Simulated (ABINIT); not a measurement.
# NaCl (Fm-3m): G0W0 in ABINIT against the wavefunction cutoff in GW, part 2 of 2

How does the gap of NaCl (Fm-3m) converge in the wavefunction cutoff in GW?

ABINIT 10.8.3; PBE and many-body steps on it, plane waves. Known limits of the many-body steps: not at the basis limit; coarse k mesh.

So far. Step 2 (Screening, 4×4×4 mesh, 26 bands, screening to 106.1 eV): Local fields lower ε∞ by 15 %. On a Γ-centred mesh this coarse the value itself is usually too large, while a short band sum pulls it down. Step 5 (19 Ha): The gap on the mesh goes from 5.15 eV to 7.95 eV, a correction of +2.80 eV.

The database entry behind the starting cell differs from later determinations by our own check (an axis about 0.4 % short against later determinations), so it need not match the best structure at ambient conditions.

### Step 7. 28.5 Ha

This step: G0W0 on PBE, plane waves, norm-conserving pseudopotentials.

The input, run.abi:

```
acell 3*1.0 Angstrom
rprim 
  0.000000000000 2.810000000000 2.810000000000
  2.810000000000 0.000000000000 2.810000000000
  2.810000000000 2.810000000000 0.000000000000
ntypat 2
znucl 11 17
natom 2
typat 1 2
xred 
  0.000000000000 0.000000000000 0.000000000000
  0.500000000000 0.500000000000 0.500000000000
pp_dirpath "pseudos"
pseudos "Na.upf, Cl.upf"
ecut 38
ngkpt 4 4 4
nshiftk 1
shiftk 0 0 0
kptopt 1
chksymbreak 0
istwfk *1
occopt 1
irdwfk 1
optdriver 4
nband 26
gwcalctyp 0
ecutsigx 28.5
symsigma 1
nkptgw 1
kptgw 
  0.0000000000 0.0000000000 0.0000000000
bdgw 
  6 12
ecuteps 3.9
irdscr 1
ppmodel 1
ecutwfn 28.5
indata_prefix "in"
outdata_prefix "out"
tmpdata_prefix "tmp"
```

Started as:

```sh
$ OMP_NUM_THREADS=1 mpirun -n 4 abinit run.abi > log
```

Output:

```text
.Version 10.8.3 of ABINIT. v10.8.2 released Aug 2026.

 Symmetries : space group Fm -3 m (#225); Bravais cF (face-center cubic)
[... echo of the input left out ...]
== DATASET  1 ==================================================================
-   mpi_nproc: 4, omp_nthreads: 1 (-1 if OMP is not activated)

--- !DatasetInfo
iteration_state: {dtset: 1, }
dimensions: {natom: 2, nkpt: 8, mband: 26, nsppol: 1, nspinor: 1, nspden: 1, mpw: 2200, }
cutoff_energies: {ecut:  28.5, pawecutdg:  -1.0, }
[...]
10  10.523  -8.380  -3.599  -2.528   0.864  -0.157  -6.433   1.947  12.470
       11  10.523  -8.380  -3.599  -2.528   0.864  -0.157  -6.433   1.947  12.470
       12  10.523  -8.380  -3.599  -2.528   0.864  -0.157  -6.433   1.947  12.470

== END DATASET(S) ==============================================================
================================================================================

 -outvars: echo values of variables after computation  --------
           etotal      0.0000000000E+00
            nband          26
             nkpt           8
          spgroup         225
 [... the other variables as echoed above ...]

 Calculation completed.
```

Wall time 5.6 s (4 MPI ranks of Arm Neoverse N1, shared host); peak memory 0.19 GiB; 16 s of CPU time.

Numbers from this step:

```
G0W0 gap on the points computed              : 7.927 eV
starting gap on the mesh                     : 5.150 eV
k of the valence top                         : 0, 0, 0
k of the conduction bottom                   : 0, 0, 0
least direct G0W0 gap on the computed points : 7.927 eV
```

Against the run before, the gap moves by −0.026 eV.

### Step 8. Screening, 4×4×4 mesh, 26 bands, screening to 106.1 eV

This step: RPA screening on PBE, plane waves, norm-conserving pseudopotentials.

Changes to run.abi since step 7:

```diff
@@ -23,16 +23,8 @@
 irdwfk 1
-optdriver 4
+optdriver 3
 nband 26
-gwcalctyp 0
-ecutsigx 28.5
-symsigma 1
-nkptgw 1
-kptgw 
-  0.0000000000 0.0000000000 0.0000000000
-bdgw 
-  6 12
 ecuteps 3.9
-irdscr 1
-ppmodel 1
-ecutwfn 28.5
+inclvkb 2
+awtr 1
+symchi 1
 indata_prefix "in"
```

Output:

```text
.Version 10.8.3 of ABINIT. v10.8.2 released Aug 2026.

 Symmetries : space group Fm -3 m (#225); Bravais cF (face-center cubic)
[... echo of the input left out ...]
== DATASET  1 ==================================================================
-   mpi_nproc: 4, omp_nthreads: 1 (-1 if OMP is not activated)

--- !DatasetInfo
iteration_state: {dtset: 1, }
dimensions: {natom: 2, nkpt: 8, mband: 26, nsppol: 1, nspinor: 1, nspden: 1, mpw: 3383, }
cutoff_energies: {ecut:  38.0, pawecutdg:  -1.0, }
[...]
--------------------------------------------------------------------------------
[... chi0 elements left out ...]
 For q-point:  0.000010 0.000020 0.000030
  dielectric constant =   2.3533
  dielectric constant without local fields =   2.7714

  Average fulfillment of the sum rule on Im[epsilon] for q-point    1 :     25.95  [%]
[... wings left out ...]
  q-point number  2        q = ( 0.250000, 0.000000, 0.000000) [r.l.u.]
--------------------------------------------------------------------------------
[... chi0 elements left out ...]
  Average fulfillment of the sum rule on Im[epsilon] for q-point    2 :     42.36  [%]

 [... 6 further q-points ...]
```

Run time: 16 s. Hardware: 4 MPI ranks; peak memory 0.47 GiB.

Numbers from this step:

```
ε∞ with local fields, on this mesh, along the program's q direction : 2.353
the same without local fields                                       : 2.771
plasma frequency                                                    : 22.30 eV
plane waves in the screening matrix                                 : 113
```

### Step 9. 38 Ha

This step: G0W0 on PBE, plane waves, norm-conserving pseudopotentials.

Changes to run.abi since step 8:

```diff
@@ -23,8 +23,15 @@
 irdwfk 1
-optdriver 3
+optdriver 4
 nband 26
+gwcalctyp 0
+ecutsigx 38
+symsigma 1
+nkptgw 1
+kptgw 
+  0.0000000000 0.0000000000 0.0000000000
+bdgw 
+  6 12
 ecuteps 3.9
-inclvkb 2
-awtr 1
-symchi 1
+irdscr 1
+ppmodel 1
 indata_prefix "in"
```

Output:

```text
.Version 10.8.3 of ABINIT. v10.8.2 released Aug 2026.

 Symmetries : space group Fm -3 m (#225); Bravais cF (face-center cubic)
[... echo of the input left out ...]
== DATASET  1 ==================================================================
-   mpi_nproc: 4, omp_nthreads: 1 (-1 if OMP is not activated)

--- !DatasetInfo
iteration_state: {dtset: 1, }
dimensions: {natom: 2, nkpt: 8, mband: 26, nsppol: 1, nspinor: 1, nspden: 1, mpw: 3383, }
cutoff_energies: {ecut:  38.0, pawecutdg:  -1.0, }
[...]
10  10.523  -8.376  -3.599  -2.528   0.864  -0.158  -6.434   1.943  12.466
       11  10.523  -8.376  -3.599  -2.528   0.864  -0.158  -6.434   1.943  12.466
       12  10.523  -8.376  -3.599  -2.528   0.864  -0.158  -6.434   1.943  12.466

== END DATASET(S) ==============================================================
================================================================================

 -outvars: echo values of variables after computation  --------
           etotal      0.0000000000E+00
            nband          26
             nkpt           8
          spgroup         225
 [... the other variables as echoed above ...]

 Calculation completed.
```

It took 6.3 s on 4 MPI ranks; peak memory 0.52 GiB; 18 s of CPU time.

This step gave:

- G0W0 gap on the points computed: 7.919 eV
- starting gap on the mesh: 5.150 eV
- k of the valence top: 0, 0, 0
- k of the conduction bottom: 0, 0, 0
- least direct G0W0 gap on the computed points: 7.919 eV

Against the run before, the gap moves by −0.008 eV.

### Step 10. Side by side

Times are wall times on 4 MPI ranks of Arm Neoverse N1, shared host. The host was busy with other work, so they are no guide to cost. A run's time includes the screening step that it read.

| run | mesh | bands | screening cutoff (eV) | DFT gap (eV) | gap on the mesh (eV) | direct (eV) | ε∞ used | time |
| --- | --- | --- | --- | --- | --- | --- | --- | --- |
| 11.4 Ha | 4×4×4 | 26 | 106.1 | 5.150 | 8.109 | 8.109 | 2.37 | 11 s |
| 19 Ha | 4×4×4 | 26 | 106.1 | 5.150 | 7.953 | 7.953 | 2.36 | 15 s |
| 28.5 Ha | 4×4×4 | 26 | 106.1 | 5.150 | 7.927 | 7.927 | 2.35 | 18 s |
| 38 Ha | 4×4×4 | 26 | 106.1 | 5.150 | 7.919 | 7.919 | 2.35 | 22 s |

### Step 11. Summary of results

| Quantity | Value |
| --- | --- |
| 11.4 Ha | 8.109 eV |
| 19 Ha | 7.953 eV |
| 28.5 Ha | 7.927 eV |
| 38 Ha | 7.919 eV |
| known limits | not at the basis limit; coarse k mesh |

The setting moved: wavefunction cutoff in GW. From 11.4 Ha to 38 Ha the gap moves by −0.19 eV. It holds to 0.03 eV from 28.5 Ha on. Bands and screening cutoff are coupled, so a series along one setting does not show full convergence. The exchange cutoff follows the wavefunction cutoff here. Bands and cutoff are finite, so the gap is not at the basis limit. The miss can reach some tenths of an eV and take either sign; the mesh is an error of its own. In the G0W0 runs levels were corrected at 1 k point alone, so a gap called «on the mesh» is the least over those, and an edge elsewhere would be missed. The 4×4×4 mesh is coarse for this cell, which bears on the long-range parts of exchange and screening.

[Paths, hosts, dates, memory and timing lines, banners, echoed tables and standing remarks are left out of the program output.]

[Logs are printed without paths, hosts, clocks, repeated set-up lines and the standing remarks that a program may print on its own settings, such as how far it seeks lower states.]

[Runs of the session that timed out or met a known fault of the program may be left out.]

[Hosts, paths, dates, database ids (printed as entryN), source tags and the programs' standing remarks are cut or masked in the printed files.]

[G0W0 gaps are taken among the corrected bands and points alone; a level outside them can change the order at an edge.]

[Where the unnamed code stands beside ABINIT at settings called matched, ABINIT's density can come from a denser mesh and the files from another edition; pairs whose starting gaps differed by over 0.03 eV were left out, so agreement reads better than it is.]
